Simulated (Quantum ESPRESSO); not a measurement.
# Bands by layer and vacuum level of the (100) face of bcc Na (8-atom slab), part 6 of 9

Aim: the bands that angle-resolved photoemission would see on the (100) face of bcc Na (8-atom slab), and the vacuum level.

Quantum ESPRESSO 7.5; DFT, PBEsol, plane waves, ultrasoft GBRV pseudopotentials, scalar-relativistic.

So far, work function, upper face (eV): step 4 (planar potential and vacuum level) 2.63; step 8 (before relaxation: planar potential) 2.63.

## 9. Projected DOS and spectra

projwfc.x splits the states by atom and shell, which the spectra need, since each shell has its own cross section.

Input file projwfc.in:

```
&projwfc
  prefix = 'pes'
  outdir = './tmp'
  filpdos = 'pes'
  ngauss = 0
  degauss = 0.01102
  DeltaE = 0.05
  Emin = -30.14
  Emax = 11.86
/
```

Started as:

```console
$ OMP_NUM_THREADS=1 mpirun -n 4 projwfc.x -in projwfc.in > projwfc.out
```

The log of the run:

```text
[banner, memory and clock lines left out]
Program PROJWFC v.7.5 starts

          URL

     ./tmp/pes.save/

     IMPORTANT: XC functional enforced from input :
     Exchange-correlation= PBESOL
                           (   1   4  10   8   0   0   0)
     Any further DFT definition will be discarded
     Please, verify this is what you really want

     Gaussian broadening (read from input): ngauss,degauss=   0    0.011020

     Calling projwave ....
     one sub-group per band group will be used

     linear algebra parallelized on   4 procs

  Problem Sizes
  natomwfc =           40
  nx       =           20
  nbnd     =           54
  nkstot   =           21
  npwx     =         3738
  nkb      =          104

     Atomic states used for projection
     (read from pseudopotential files):

     state #   1: atom   1 (Na ), wfc  1 (l=0 m= 1)
     state #   2: atom   1 (Na ), wfc  2 (l=1 m= 1)
     state #   3: atom   1 (Na ), wfc  2 (l=1 m= 2)
     state #   4: atom   1 (Na ), wfc  2 (l=1 m= 3)
     state #   5: atom   1 (Na ), wfc  3 (l=0 m= 1)
     state #   6: atom   2 (Na ), wfc  1 (l=0 m= 1)
     state #   7: atom   2 (Na ), wfc  2 (l=1 m= 1)
     state #   8: atom   2 (Na ), wfc  2 (l=1 m= 2)
     state #   9: atom   2 (Na ), wfc  2 (l=1 m= 3)
     state #  10: atom   2 (Na ), wfc  3 (l=0 m= 1)
     state #  11: atom   3 (Na ), wfc  1 (l=0 m= 1)
     state #  12: atom   3 (Na ), wfc  2 (l=1 m= 1)
     state #  13: atom   3 (Na ), wfc  2 (l=1 m= 2)
     state #  14: atom   3 (Na ), wfc  2 (l=1 m= 3)
     state #  15: atom   3 (Na ), wfc  3 (l=0 m= 1)
     state #  16: atom   4 (Na ), wfc  1 (l=0 m= 1)
[...]
state #  33: atom   7 (Na ), wfc  2 (l=1 m= 2)
     state #  34: atom   7 (Na ), wfc  2 (l=1 m= 3)
     state #  35: atom   7 (Na ), wfc  3 (l=0 m= 1)
     state #  36: atom   8 (Na ), wfc  1 (l=0 m= 1)
     state #  37: atom   8 (Na ), wfc  2 (l=1 m= 1)
     state #  38: atom   8 (Na ), wfc  2 (l=1 m= 2)
     state #  39: atom   8 (Na ), wfc  2 (l=1 m= 3)
     state #  40: atom   8 (Na ), wfc  3 (l=0 m= 1)

 k =   0.0000000000  0.0000000000  0.0000000000
==== e(   1) =   -53.33414 eV ====
     psi = 0.497*[#   1]+0.497*[#  36]+0.003*[#  10]+0.003*[#  35]
    |psi|^2 = 1.000
==== e(   2) =   -53.33414 eV ====
     psi = 0.497*[#   1]+0.497*[#  36]+0.003*[#  10]+0.003*[#  35]
    |psi|^2 = 1.000
==== e(   3) =   -52.94937 eV ====
     psi = 0.356*[#   6]+0.356*[#  31]+0.138*[#  11]+0.138*[#  26]+0.002*[#  15]
          +0.002*[#  30]+0.001*[#   5]+0.001*[#  40]+0.001*[#  10]+0.001*[#  35]

    |psi|^2 = 1.000
==== e(   4) =   -52.94937 eV ====
     psi = 0.357*[#   6]+0.357*[#  31]+0.138*[#  11]+0.138*[#  26]+0.002*[#  15]
          +0.002*[#  30]+0.001*[#   5]+0.001*[#  40]+0.001*[#  10]+0.001*[#  35]

    |psi|^2 = 1.000
==== e(   5) =   -52.94783 eV ====
     psi = 0.356*[#  11]+0.356*[#  26]+0.138*[#   6]+0.138*[#  31]+0.002*[#  20]
          +0.002*[#  25]+0.002*[#  10]+0.002*[#  35]
    |psi|^2 = 1.000
==== e(   6) =   -52.94783 eV ====
     psi = 0.356*[#  11]+0.356*[#  26]+0.138*[#   6]+0.138*[#  31]+0.003*[#  20]
          +0.003*[#  25]+0.002*[#  10]+0.002*[#  35]
    |psi|^2 = 1.000
==== e(   7) =   -52.92483 eV ====
     psi = 0.494*[#  16]+0.494*[#  21]+0.003*[#  20]+0.003*[#  25]+0.002*[#  15]
          +0.002*[#  30]
    |psi|^2 = 1.000
==== e(   8) =   -52.92345 eV ====
     psi = 0.494*[#  16]+0.494*[#  21]+0.003*[#  15]+0.003*[#  30]+0.002*[#  20]
          +0.002*[#  25]
    |psi|^2 = 1.000
==== e(   9) =   -25.42433 eV ====
     psi = 0.500*[#   2]+0.500*[#  37]
    |psi|^2 = 1.000
==== e(  10) =   -25.42433 eV ====
     psi = 0.500*[#   2]+0.500*[#  37]
    |psi|^2 = 1.000
==== e(  11) =   -25.40811 eV ====
     psi = 0.250*[#   3]+0.250*[#   4]+0.250*[#  38]+0.250*[#  39]
    |psi|^2 = 1.000
==== e(  12) =   -25.40811 eV ====
     psi = 0.250*[#   3]+0.250*[#   4]+0.250*[#  38]+0.250*[#  39]
    |psi|^2 = 1.000
==== e(  13) =   -25.40811 eV ====
     psi = 0.250*[#   3]+0.250*[#   4]+0.250*[#  38]+0.250*[#  39]
    |psi|^2 = 1.000
==== e(  14) =   -25.40811 eV ====
     psi = 0.250*[#   3]+0.250*[#   4]+0.250*[#  38]+0.250*[#  39]
    |psi|^2 = 1.000
==== e(  15) =   -25.03984 eV ====
     psi = 0.281*[#  12]+0.281*[#  27]+0.212*[#   7]+0.212*[#  32]+0.006*[#  17]
          +0.006*[#  22]
    |psi|^2 = 1.000
==== e(  16) =   -25.03963 eV ====
     psi = 0.272*[#  12]+0.272*[#  27]+0.223*[#   7]+0.223*[#  32]+0.004*[#  17]
          +0.004*[#  22]
    |psi|^2 = 1.000
[...]
psi = 0.124*[#  13]+0.124*[#  14]+0.124*[#  28]+0.124*[#  29]+0.120*[#   8]
          +0.120*[#   9]+0.120*[#  33]+0.120*[#  34]+0.006*[#  18]+0.006*[#  19]
          +0.006*[#  23]+0.006*[#  24]
[...]
psi = 0.124*[#  13]+0.124*[#  14]+0.124*[#  28]+0.124*[#  29]+0.120*[#   8]
          +0.120*[#   9]+0.120*[#  33]+0.120*[#  34]+0.006*[#  18]+0.006*[#  19]
          +0.006*[#  23]+0.006*[#  24]
[...]
psi = 0.126*[#   8]+0.126*[#   9]+0.126*[#  33]+0.126*[#  34]+0.121*[#  13]
          +0.121*[#  14]+0.121*[#  28]+0.121*[#  29]+0.003*[#  18]+0.003*[#  19]
          +0.003*[#  23]+0.003*[#  24]
[...]
psi = 0.126*[#   8]+0.126*[#   9]+0.126*[#  33]+0.126*[#  34]+0.121*[#  13]
          +0.121*[#  14]+0.121*[#  28]+0.121*[#  29]+0.003*[#  18]+0.003*[#  19]
          +0.003*[#  23]+0.003*[#  24]
[...]
psi = 0.285*[#   7]+0.285*[#  32]+0.197*[#  12]+0.197*[#  27]+0.017*[#  17]
          +0.017*[#  22]
[...]
psi = 0.271*[#   7]+0.271*[#  32]+0.203*[#  12]+0.203*[#  27]+0.025*[#  17]
          +0.025*[#  22]
[...]
psi = 0.129*[#   8]+0.129*[#   9]+0.129*[#  33]+0.129*[#  34]+0.106*[#  13]
          +0.106*[#  14]+0.106*[#  28]+0.106*[#  29]+0.015*[#  18]+0.015*[#  19]
          +0.015*[#  23]+0.015*[#  24]
[...]
psi = 0.129*[#   8]+0.129*[#   9]+0.129*[#  33]+0.129*[#  34]+0.106*[#  13]
          +0.106*[#  14]+0.106*[#  28]+0.106*[#  29]+0.015*[#  18]+0.015*[#  19]
          +0.015*[#  23]+0.015*[#  24]
[...]
+0.121*[#  14]+0.121*[#  28]+0.121*[#  29]+0.005*[#  18]+0.005*[#  19]
          +0.005*[#  23]+0.005*[#  24]
[...]
+0.121*[#  14]+0.121*[#  28]+0.121*[#  29]+0.005*[#  18]+0.005*[#  19]
          +0.005*[#  23]+0.005*[#  24]
[...]
+0.005*[#  32]
[...]
+0.020*[#  14]+0.020*[#  28]+0.020*[#  29]+0.001*[#   8]+0.001*[#   9]
          +0.001*[#  33]+0.001*[#  34]
[...]
+0.020*[#  14]+0.020*[#  28]+0.020*[#  29]+0.001*[#   8]+0.001*[#   9]
[...]
+0.002*[#  40]
[...]
psi = 0.001*[#  15]+0.001*[#  30]
[...]
+0.001*[#  40]
[...]
psi = 0.002*[#  15]+0.002*[#  30]
[...]
k =   0.0000000000  0.2000000000  0.0000000000
[...]
psi = 0.498*[#   1]+0.498*[#  36]+0.002*[#  10]+0.002*[#  35]
[...]
psi = 0.498*[#   1]+0.498*[#  36]+0.002*[#  10]+0.002*[#  35]
[...]
+0.002*[#  30]
[...]
+0.002*[#  25]
[...]
psi = 0.500*[#   2]+0.500*[#  37]
[...]
psi = 0.500*[#   2]+0.500*[#  37]
[...]
psi = 0.250*[#   3]+0.250*[#   4]+0.250*[#  38]+0.250*[#  39]
[...]
+0.005*[#  13]+0.005*[#  14]+0.005*[#  28]+0.005*[#  29]
[...]
+0.002*[#  28]+0.002*[#  29]+0.001*[#   7]+0.001*[#  32]
[...]
+0.002*[#  11]+0.002*[#  26]+0.001*[#   6]+0.001*[#  31]
[...]
+0.002*[#  11]+0.002*[#  26]+0.001*[#   1]+0.001*[#  36]
[...]
psi = 0.002*[#  10]+0.002*[#  35]
[...]
psi = 0.002*[#  15]+0.002*[#  30]
[...]
k =   0.0000000000  0.3000000000  0.0000000000
[...]
psi = 0.500*[#   2]+0.500*[#  37]
[...]
psi = 0.500*[#   2]+0.500*[#  37]
[...]
+0.030*[#   7]+0.030*[#  32]+0.011*[#  17]+0.011*[#  22]
[...]
+0.018*[#  23]+0.018*[#  24]+0.017*[#  17]+0.017*[#  22]
[...]
+0.003*[#   8]+0.003*[#   9]+0.003*[#  33]+0.003*[#  34]
[...]
+0.002*[#  12]+0.002*[#  27]+0.002*[#   7]+0.002*[#  32]
[...]
psi = 0.002*[#  10]+0.002*[#  35]
[...]
k =   0.0000000000  0.4000000000  0.0000000000
[...]
psi = 0.500*[#   1]+0.500*[#  36]
[...]
psi = 0.500*[#   1]+0.500*[#  36]
[...]
psi = 0.499*[#  16]+0.499*[#  21]
[...]
+0.073*[#  33]+0.073*[#  34]+0.010*[#  17]+0.010*[#  22]
[...]
k =   0.0000000000 -0.5000000000  0.0000000000
[...]
k =   0.1000000000  0.1000000000  0.0000000000
[...]
+0.002*[#  11]+0.002*[#  26]+0.001*[#   1]+0.001*[#  36]
[...]
k =   0.1000000000  0.2000000000  0.0000000000
[...]
+0.016*[#  17]+0.016*[#  22]+0.008*[#   7]+0.008*[#  32]
[...]
+0.014*[#  23]+0.014*[#  24]+0.006*[#  12]+0.006*[#  27]
[...]
+0.002*[#  11]+0.002*[#  26]+0.001*[#   6]+0.001*[#  31]
[...]
k =   0.1000000000  0.3000000000  0.0000000000
[...]
+0.040*[#   7]+0.040*[#  32]+0.010*[#  17]+0.010*[#  22]
[...]
+0.004*[#  12]+0.004*[#  27]+0.002*[#   7]+0.002*[#  32]
[...]
k =   0.1000000000  0.4000000000  0.0000000000
[...]
|psi|^2
[... cut ...]
 e(  22) =   -25.02920 eV ====
[...]
+0.034*[#   7]+0.034*[#  32]+0.014*[#  17]+0.014*[#  22]
[...]
+0.001*[#   8]+0.001*[#   9]+0.001*[#  33]+0.001*[#  34]
[...]
+0.001*[#  12]+0.001*[#  27]
[...]
+0.002*[#  11]+0.002*[#  26]
[...]
+0.001*[#  11]+0.001*[#  26]
[...]
+0.001*[#  11]+0.001*[#  26]
[...]
k =   0.2000000000  0.3000000000  0.0000000000
[...]
psi = 0.500*[#   2]+0.500*[#  37]
[...]
psi = 0.500*[#   2]+0.500*[#  37]
[...]
+0.010*[#  28]+0.010*[#  29]
[...]
+0.002*[#  34]
[...]
+0.008*[#  28]+0.008*[#  29]
[...]
+0.139*[#  24]+0.011*[#  12]+0.011*[#  27]+0.007*[#  13]+0.007*[#  14]
          +0.007*[#  28]+0.007*[#  29]
[...]
+0.028*[#  22]+0.008*[#  13]+0.008*[#  14]+0.008*[#  28]+0.008*[#  29]
          +0.003*[#  12]+0.003*[#  27]
[...]
+0.083*[#  24]+0.004*[#  13]+0.004*[#  14]+0.004*[#  28]+0.004*[#  29]

[...]
+0.093*[#  35]+0.027*[#   5]+0.027*[#  40]+0.001*[#  16]+0.001*[#  21]

[...]
+0.153*[#  35]
[...]
+0.038*[#  40]+0.008*[#  20]+0.008*[#  25]
[...]
+0.046*[#  40]
[...]
+0.010*[#  25]
[...]
+0.004*[#  25]
[...]
+0.015*[#  35]+0.007*[#   5]+0.007*[#  40]
[...]
+0.007*[#  40]+0.004*[#  20]+0.004*[#  25]
[...]
psi = 0.005*[#  15]+0.005*[#  30]+0.002*[#   5]+0.002*[#  40]+0.001*[#  10]
          +0.001*[#  20]+0.001*[#  25]+0.001*[#  35]
[...]
psi = 0.038*[#  10]+0.038*[#  35]+0.034*[#  15]+0.034*[#  30]+0.013*[#   5]
          +0.013*[#  40]+0.006*[#  20]+0.006*[#  25]
[...]
psi = 0.048*[#  20]+0.048*[#  25]+0.025*[#  10]+0.025*[#  35]+0.017*[#   5]
          +0.017*[#  40]
[...]
psi = 0.007*[#  15]+0.007*[#  30]+0.002*[#   5]+0.002*[#  40]+0.002*[#  10]
          +0.002*[#  35]
[...]
psi = 0.013*[#  15]+0.013*[#  30]+0.008*[#  20]+0.008*[#  25]+0.002*[#   5]
          +0.002*[#  40]
[...]
psi = 0.012*[#  20]+0.012*[#  25]+0.008*[#  15]+0.008*[#  30]+0.003*[#  10]
          +0.003*[#  35]+0.002*[#   5]+0.002*[#  40]
[...]
k =   0.2000000000  0.4000000000  0.0000000000
[...]
psi = 0.499*[#   1]+0.499*[#  36]
[...]
psi = 0.499*[#   1]+0.499*[#  36]
[...]
psi = 0.473*[#   6]+0.473*[#  31]+0.026*[#  11]+0.026*[#  26]
[...]
psi = 0.473*[#   6]+0.473*[#  31]+0.026*[#  11]+0.026*[#  26]
[...]
psi = 0.473*[#  11]+0.473*[#  26]+0.026*[#   6]+0.026*[#  31]
[...]
psi = 0.474*[#  11]+0.474*[#  26]+0.026*[#   6]+0.026*[#  31]
[...]
psi = 0.499*[#  16]+0.499*[#  21]
[...]
psi = 0.499*[#  16]+0.499*[#  21]
[...]
==== e(   9) =   -25.42392 eV ====
     psi = 0.500*[#   2]+0.500*[#  37]
    |psi|^2 = 1.000
==== e(  10) =   -25.42392 eV ====
     psi = 0.500*[#   2]+0.500*[#  37]
    |psi|^2 = 1.000
==== e(  11) =   -25.41163 eV ====
     psi = 0.250*[#   3]+0.250*[#   4]+0.250*[#  38]+0.250*[#  39]
    |psi|^2 = 1.000
==== e(  12) =   -25.41163 eV ====
     psi = 0.250*[#   3]+0.250*[#   4]+0.250*[#  38]+0.250*[#  39]
    |psi|^2 = 1.000
==== e(  13) =   -25.40916 eV ====
     psi = 0.250*[#   3]+0.250*[#   4]+0.250*[#  38]+0.250*[#  39]
    |psi|^2 = 1.000
==== e(  14) =   -25.40916 eV ====
     psi = 0.250*[#   3]+0.250*[#   4]+0.250*[#  38]+0.250*[#  39]
    |psi|^2 = 1.000
==== e(  15) =   -25.04178 eV ====
     psi = 0.141*[#   7]+0.141*[#  32]+0.115*[#  13]+0.115*[#  14]+0.115*[#  28]
          +0.115*[#  29]+0.046*[#  12]+0.046*[#  27]+0.034*[#   8]+0.034*[#   9]
          +0.034*[#  33]+0.034*[#  34]+0.011*[#  17]+0.011*[#  22]+0.003*[#  18]
          +0.003*[#  19]+0.003*[#  23]+0.003*[#  24]
    |psi|^2 = 1.000
==== e(  16) =   -25.04171 eV ====
     psi = 0.125*[#  13]+0.125*[#  14]+0.125*[#  28]+0.125*[#  29]+0.095*[#   7]
          +0.095*[#  32]+0.059*[#   8]+0.059*[#   9]+0.059*[#  33]+0.059*[#  34]
          +0.021*[#  12]+0.021*[#  27]+0.009*[#  17]+0.009*[#  22]+0.003*[#  18]
          +0.003*[#  19]+0.003*[#  23]+0.003*[#  24]
    |psi|^2 = 1.000
==== e(  17) =   -25.04142 eV
```

Wall time 1.4 s (4 MPI ranks of Arm Neoverse V2, shared host); 5.4 s of CPU time.

This step gave:

```yaml
share_of_occupied_states_in_no_projected_shell: 0.0053 of the occupied states in the window
dos_at_the_fermi_level: 4.491 states/eV/cell
```

The two runs compared:

```csv
quantity,this run,base run,difference
DOS at the Fermi level (states/eV/cell),4.4914,4.4558,0.0356
```

(Continued in part 7 of 9.)

[Logs are printed without paths, hosts, clocks, repeated set-up lines and the standing remarks that a program may print on its own settings, such as how far it seeks lower states.]

[Hosts, paths, dates, database ids (printed as entryN), source tags and the programs' standing remarks are cut or masked in the printed files.]

[Maps of the electrostatic potential energy from the unnamed code leave out the sawtooth potential of an applied field or a dipole correction, so their vacuum need not be flat; work functions include it.]
